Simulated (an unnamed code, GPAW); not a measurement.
# Energy-loss spectra of Ga2SeS (model structure) at finite momentum

What would EELS show for Ga2SeS (model structure) at finite q? The cell was made here by substitution or stacking, whether or not such a phase is known. The cell is first relaxed with the unnamed code.

Main program and level: GPAW 26.7.0; DFT, PBE, plane-wave PAW (GPAW data sets), scalar-relativistic, RPA, finite momentum transfer.

## Step 1: The starting structure

The cell holds 4 atoms: 1 Se, 2 Ga and 1 S. Cell: a = 3.669 Å, b = 3.669 Å, c = 33.025 Å, α = 90.0°, β = 90.0°, γ = 60.0°. The Se of the upper face replaced by S in a single layer of GaSe. Vacuum lies along c. The height across the vacuum is the one that the program set for its solve, not the one typed.

## Step 2: Relaxation

The structure was built or cut out here, so it is relaxed before any spectrum is computed.

This step: DFT, PBE, plane-wave PAW, default files, scalar-relativistic, relaxation (unnamed code).

File input.yaml:

```yaml
crystal:
  lattice:
    - [3.6689089687, -2.9e-09, 0.0]
    - [1.8344544869, 3.1773683697, 0.0]
    - [0.0, 0.0, 20.74487116]
  atoms:
    - { symbol: Se, position: [0.6666666667, 0.6666666667, 0.38882735] }
    - { symbol: Ga, position: [0.0, 0.0, 0.44290587] }
    - { symbol: Ga, position: [0.0, 0.0, 0.5570461] }
    - { symbol: S, position: [0.6666666667, 0.6666666667, 0.61117265] }
  periodic: [true, true, false]
kpoints:
  mp_grid: { grid: [7, 7, 1] }
scf:
  occupations: { method: fermi_dirac, width: 0.05 }
hamiltonian:
  xc: pbe
output:
  forces: true
  stress: true
relax:
  f_tol: 0.02
  max_steps: 50
  cell: {}
```

Run with:

```
> dft run input.yaml --threads 1 --pin off --max-ram 4096MiB --backend cpu --events-out ev --progress --plain --runs-dir out
```

Numbers of over 12 decimals in the logs are rounded to 6 here.

The log of the run:

```text
[...]
cell:  # Å, volume = 396.2487 Å³
    - [3.722176, -2.9646697417205273e-9, 0]
    - [1.861088, 3.223499, 0]
    - [0, 0, 33.025049]
  atoms:
    - { symbol: Se, position: [0.666667, 0.666667, 0.241251] }
    - { symbol: Ga, position: [-3.238150488705452e-17, -8.326672684688674e-17, 0.277967] }
    - { symbol: Ga, position: [-3.238150488705452e-17, -8.326672684688674e-17, 0.352774] }
    - { symbol: S, position: [0.666667, 0.666667, 0.384289] }
[key lines of the parts left out:]
SCF converged after 9 iterations
Free energy (F): -13939.635781 eV
Fermi energy:    -4.954884 eV
P = ½ c Tr σ = 0.0243 N/m
```

Wall time 33 s (1 thread of Arm Neoverse V2, shared host); peak memory 0.5 GiB.

With the open boundary the program solves in a cell lengthened to 33.0 Å along the normal; volumes below are of that cell.

The steps of the relaxation:

```tsv
step	energy less that of the first step (eV)	largest force component (eV/Å)	volume (Å³)
1	0.0000	1.2130	384.99
2	-0.1188	0.2130	391.89
3	-0.1231	0.0492	395.18
4	-0.1235	0.0050	396.25
5*	-0.1240	0.0049	396.25
```

Relaxation steps marked * repeat the geometry before them on a plane-wave basis chosen anew for their cell, so energy and pressure can jump there.

Forces are held to the 6 operations that the run works with; a distortion that breaks them can't arise in this run.

```tsv
cell as run	before	after	change
a (Å)	3.669	3.722	+1.5 %
b (Å)	3.669	3.722	+1.5 %
```

The atoms that moved most (Å, along periodic axes as changes of fractional coordinates times the final cell, across vacuum about the mean position):

```tsv
atom	dx	dy	dz	length
Se1	0.000	0.000	-0.099	0.099
Ga3	0.000	0.000	0.095	0.095
S4	0.000	0.000	0.012	0.012
Ga2	0.000	0.000	-0.008	0.008
```

Final coordinates:

```xyz
4
Lattice="3.7222 0.0000 0.0000 1.8611 3.2235 0.0000 0.0000 0.0000 33.0250" Properties=species:S:1:pos:R:3
Se    3.7222    2.1490    7.9673
Ga    0.0000    0.0000    9.1799
Ga    0.0000    0.0000   11.6504
S     3.7222    2.1490   12.6912
```

The relaxation ends with a largest force component of 0.0049 eV/Å.

## Step 3: Ground state

First the ground state: is it a metal or has it a gap?

This step: DFT, PBE, plane-wave PAW (GPAW data sets), scalar-relativistic, ground state (GPAW 26.7.0).

The cell differs from the one that the last finished run ended in (c 33.025 → 20.745 Å).

File gs.py:

```python
from ase import Atoms
from ase.dft.bandgap import bandgap
from gpaw import GPAW, PW, FermiDirac

atoms = Atoms(['Se', 'Ga', 'Ga', 'S'],
              cell=[[3.722175888718, -0.000000002972, 0.000000000000],
                    [1.861087946933, 3.223498875498, 0.000000000000],
                    [0.000000000000, 0.000000000000, 20.744871160000]],
              scaled_positions=[[0.666666666667, 0.666666666667, 0.386144436000],
                                [1.000000000000, 1.000000000000, 0.444594312800],
                                [1.000000000000, 1.000000000000, 0.563685269900],
                                [0.666666666667, 0.666666666667, 0.613855564000]],
              pbc=[True, True, False])
atoms.calc = GPAW(mode=PW(450), xc='PBE', kpts={'size': (7, 7, 1), 'gamma': True},
                  occupations=FermiDirac(0.05), maxiter=150, txt='gs.txt')
print('energy (eV)', atoms.get_potential_energy())
print('Fermi level (eV)', atoms.calc.get_fermi_level())
print('valence electrons', atoms.calc.get_number_of_electrons())
print('gap (eV)', bandgap(atoms.calc, output=None)[0])
print('direct gap (eV)', bandgap(atoms.calc, direct=True, output=None)[0])
atoms.calc.write('gs.gpw')
```

Run with:

```
> OMP_NUM_THREADS=1 python gs.py
```

The log of the run:

```text
__  _  _
 | _ |_)|_||  |
 |__||  | ||/\| - 26.7.0

Versions:
  Python: 3.12.14
  ASE:    3.29.0
  Numpy:  2.5.5
  Scipy:  1.18.1
  Libxc:  7.0.0

Input parameters:
  mode=PW(ecut=450.000000),
  kpts=MonkhorstPack(size=(7, 7, 1), gamma=True),
  maxiter=150,
  occupations=Occupations(name='fermi-dirac', width=0.05, fixmagmom=False),
  xc=XC(name='PBE')

Diagonalizing LCAO Hamiltonian
Converting LCAO to pw mode

       S
[...]
|         13 |         3.148 |     0.000 |
|         14 |         3.304 |     0.000 |

Gap: 2.032 eV
Transition (v -> c):
  (s=0, k=1, n=8, [0.14, 0.14, 0.00]) -> (s=0, k=0, n=9, [0.00, 0.00, 0.00])
Direct/indirect transitions are different
Direct gap: 2.144 eV
Transition at: (s=0, k=0, n=8, [0.00, 0.00, 0.00])
vacuum-level: 3.658  # V

--- standard output ---
energy (eV) -15.845040
Fermi level (eV) -1.305808
valence electrons 18.0
gap (eV) 2.031782
direct gap (eV) 2.143681
[key lines of the parts left out:]
Converged in 11 steps
Free energy:     -15.845040
dipole moment: (12.106216, -14.967596, -0.025262)  # |e|*Ang
```

Read-outs, printed or worked out from the files:

* energy: -15.85 eV
* Fermi energy: -1.306 eV
* gap on the k-mesh: 2.032 eV
* direct gap on the mesh: 2.144 eV
* electrons: 18

There is a gap, 2.03 eV on this mesh (points off the mesh can give less).

## Step 4: Bands for the response

The response needs many more empty bands than the density does.

This step: DFT, PBE, plane-wave PAW (GPAW data sets), scalar-relativistic, bands at fixed density (GPAW 26.7.0).

File nscf.py:

```python
from ase.dft.bandgap import bandgap
from gpaw import GPAW, FermiDirac

calc = GPAW('gs.gpw').fixed_density(kpts={'size': (24, 24, 1), 'gamma': True}, nbands=59, convergence={'bands': 53},
                                    occupations=FermiDirac(0.001), txt='nscf.txt')
print('gap (eV)', bandgap(calc, output=None)[0])
print('direct gap (eV)', bandgap(calc, direct=True, output=None)[0])
print('top band over the Fermi level (eV)', min(calc.get_eigenvalues(kpt=k)[52] for k in range(len(calc.get_ibz_k_points()))) - calc.get_fermi_level())
calc.write('full.gpw', mode='all')
```

Run with:

```
> OMP_NUM_THREADS=1 python nscf.py
```

The log of the run:

```text
Diagonalizing LCAO Hamiltonian
Converting LCAO to pw mode
convergence criteria:
- Maximum integral of absolute [eigenst]ate change: 4e-08 eV^2 / valence electron
maximum number of iterations: 150

SCF iterations
|iter     |      energy | eigst |  dens |
|iter:   1||             | +3.69 |       |
|iter:   2||             | +2.31 |       |
|iter:   3||             | +1.31 |       |
[...]
|iter:  13||             | -6.90 |       |
|iter:  14||             | -7.30 |       |
|iter:  15||             | -7.71c|       |
SCF steps: 15
  __  _  _
 | _ |_)|_||  |
 |__||  | ||/\| - 26.7.0

Versions:
  Python: 3.12.14
  ASE:    3.29.0
  Numpy:  2.5.5
  Scipy:  1.18.1
  Libxc:  7.0.0

Input parameters:
  mode=PW(ecut=450.000000),
  convergence={'bands': 53},
  gpts=array([ 20,  20, 105]),
  kpts=MonkhorstPack(size=(24, 24, 1), gamma=True),
  maxiter=150,
  nbands=59,
  occupations=Occupations(name='fermi-dirac', width=0.001, fixmagmom=False),
  parallel={},
  xc=XC(name='PBE')

--- standard output ---
gap (eV) 2.026525
direct gap (eV) 2.143681
top band over the Fermi level (eV) 17.814025
```

Read-outs, printed or worked out from the files:

| Property | Result |
| --- | --- |
| gap on the k-mesh | 2.027 eV |

## Step 5: Loss at finite momentum

At finite momentum transfer the loss function −Im 1/ε shows plasmons and single-particle transitions.

This step: DFT, PBE, plane-wave PAW (GPAW data sets), scalar-relativistic, RPA, finite momentum transfer (GPAW 26.7.0).

File eels.py:

```python
import numpy as np
from gpaw.response.df import DielectricFunction

df = DielectricFunction('full.gpw', frequencies={'type': 'nonlinear', 'domega0': 0.03, 'omega2': 8},
                        ecut=50,
                        eta=0.2,
                        nbands=53,
                        truncation='2D',
                        txt='df.txt')
for i, q_c in enumerate([[0.0000000000, 0.0416666667, 0.0000000000], [0.0000000000, 0.0833333333, 0.0000000000], [0.0000000000, 0.2083333333, 0.0000000000], [0.0000000000, 0.3333333333, 0.0000000000], [0.0000000000, 0.5000000000, 0.0000000000]]):
    df.get_eels_spectrum(xc='RPA', q_c=np.array(q_c), filename=f'eels_{i}.csv')
```

Run with:

```
> OMP_NUM_THREADS=1 python eels.py
```

The log of the run:

```text
Using integrator: PointIntegrator
NonLinearFrequencyDescriptor(from 0.000 to 33.644 eV, 410 points)
Nonperiodic BCs:  [False False  True]
Using integrator: PointIntegrator
NonLinearFrequencyDescriptor(from 0.000 to 33.644 eV, 410 points)
Nonperiodic BCs:  [False False  True]

Calculating chi0 body with:
    Ground state adapter containing:
    Number of spins: 1
    Number of kpoints: 576
    Number of irreducible kpoints: 61
    Number of completely occupied states: 9
    Number of partially occupied states: 9

    Linear response parametrization:
    q_c: [0.0, 0.0416666667, 0.0]
    Number of frequency points: 410
    Planewave cutoff: 50.0
    Number of bands: 53
    Number of planewaves: 193
    Broadening (eta): 0.2

Integrating chi0 body.

Symmetries of q_c:
    Direct symmetries (Uq -> q): 2
    Indirect symmetries (TUq -> q): 0
In total 2 allowed symmetries.

300 groups of equivalent kpoints. 47.916667% reduction.

Integral kind: spectral function
```

Read-outs, printed or worked out from the files:

```
centre of weight of the strongest loss peak in the window : 9.440 eV
```

The momentum lies along (0.00, 1.00, 0.00); shown as far as the bands summed reach, 18 eV; for a sheet the height is as the program scales it. Table of loss function −Im 1/ε(q,E) by energy loss; read off at these points:

```tsv
energy loss (eV)	q = 0.08 Å⁻¹	q = 0.16 Å⁻¹	q = 0.41 Å⁻¹	q = 0.65 Å⁻¹	q = 0.97 Å⁻¹
0.00	0	0	0	0	0
0.50	0.00325	0.00167	7.9e-4	6.1e-4	4.8e-4
1.00	0.00690	0.00351	0.00167	0.00130	0.00102
1.50	0.0116	0.00579	0.00279	0.00223	0.00179
2.00	0.0203	0.00944	0.00479	0.00409	0.00344
2.50	0.0494	0.0208	0.0118	0.0113	0.0109
3.00	0.0825	0.0432	0.0223	0.0227	0.0211
3.50	0.129	0.0589	0.0303	0.0283	0.0248
4.00	0.183	0.0805	0.0342	0.0297	0.0252
4.50	0.301	0.116	0.0447	0.0348	0.0260
5.00	0.435	0.168	0.0605	0.0511	0.0439
5.50	0.669	0.268	0.0979	0.0746	0.0623
6.00	0.794	0.344	0.126	0.0868	0.0688
6.50	0.807	0.363	0.164	0.100	0.0808
7.00	0.959	0.391	0.174	0.125	0.0931
7.50	1.18	0.458	0.189	0.138	0.0762
8.00	1.53	0.613	0.220	0.149	0.0810
8.50	1.71	0.741	0.263	0.165	0.0960
9.00	1.93	0.921	0.296	0.177	0.128
9.50	1.71	1.05	0.336	0.200	0.141
10.00	1.48	1.01	0.359	0.204	0.153
10.50	1.61	1.12	0.400	0.229	0.155
10.66	1.63	1.22	0.415	0.236	0.158
11.00	1.43	1.35	0.458	0.251	0.160
11.50	1.16	1.28	0.498	0.265	0.171
12.00	1.01	1.21	0.513	0.276	0.183
12.50	0.974	1.31	0.564	0.308	0.190
13.00	0.737	1.23	0.670	0.333	0.205
13.50	0.568	1.01	0.743	0.382	0.229
14.00	0.451	0.812	0.801	0.430	0.237
14.50	0.366	0.634	0.857	0.495	0.257
14.59	0.357	0.610	0.858	0.510	0.262
15.00	0.336	0.532	0.849	0.558	0.276
15.50	0.305	0.476	0.778	0.607	0.287
16.00	0.285	0.438	0.741	0.596	0.294
16.50	0.264	0.397	0.691	0.557	0.294
17.00	0.247	0.363	0.665	0.596	0.309
17.50	0.215	0.319	0.614	0.615	0.350
```

The loss function −Im 1/ε(q,E) (q = 0.08 Å⁻¹) has its highest peak at 9.02 eV.

## Step 6: Another setting tried

In this try the input is made faulty on purpose, to show what that does.

File eels.py:

```python
import numpy as np
from gpaw.response.df import DielectricFunction

df = DielectricFunction('full.gpw', frequencies={'type': 'nonlinear', 'domega0': 0.03, 'omega2': 8},
                        ecut=50,
                        eta=0.2,
                        nbands=53,
                        truncation='2D',
                        txt='df.txt')
for i, q_c in enumerate([[0.0137000000, 0.0000000000, 0.0000000000]]):
    df.get_eels_spectrum(xc='RPA', q_c=np.array(q_c), filename=f'eels_{i}.csv')
```

Run with:

```
> OMP_NUM_THREADS=1 python eels.py
```

The log of the run:

```text
Using integrator: PointIntegrator
NonLinearFrequencyDescriptor(from 0.000 to 33.644 eV, 410 points)
Nonperiodic BCs:  [False False  True]
Using integrator: PointIntegrator
NonLinearFrequencyDescriptor(from 0.000 to 33.644 eV, 410 points)
Nonperiodic BCs:  [False False  True]

Calculating chi0 body with:
    Ground state adapter containing:
    Number of spins: 1
    Number of kpoints: 576
    Number of irreducible kpoints: 61
    Number of completely occupied states: 9
    Number of partially occupied states: 9

    Linear response parametrization:
    q_c: [0.0137, 0.0, 0.0]
    Number of frequency points: 410
    Planewave cutoff: 50.0
    Number of bands: 53
    Number of planewaves: 203
    Broadening (eta): 0.2

Integrating chi0 body.

Symmetries of q_c:
    Direct symmetries (Uq -> q): 2
    Indirect symmetries (TUq -> q): 0
In total 2 allowed symmetries.

300 groups of equivalent kpoints. 47.916667% reduction.

Integral kind: spectral function

--- standard output ---
[traceback left out]
ValueError: Requested k-point is not on the grid. Please check that your q-points of interest are commensurate with the k-point grid.
```

The input was rejected at the start.

The program's message: “ValueError: Requested k-point is not on the grid. Please check that your q-points of interest are commensurate with the k-point grid.”

The fault put into the input: a momentum transfer that is no difference of mesh points.

The base run's input doesn't have this fault.

## Step 7: Outcome

```
centre of weight of the strongest loss peak in the window (loss at finite momentum, q = 0.08 per Å) : 9.44 eV
```

What this shows: At q = 0.08 Å⁻¹ the loss function has distinct maxima near 9.1 eV and 10.6 eV. Heights and fine structure depend on the k-mesh and the broadening typed. The window ends at 18 eV, and stronger loss can lie above it. Excitons are missing, and the PBE gap sets the onset of loss too low as a rule.

[Machine, clock and banner lines and Python warnings are left out of the logs.]

[Logs are printed without paths, hosts, clocks, repeated set-up lines and the standing remarks that a program may print on its own settings, such as how far it seeks lower states.]

[Hosts, paths, dates, database ids (printed as entryN), source tags and the programs' standing remarks are cut or masked in the printed files.]
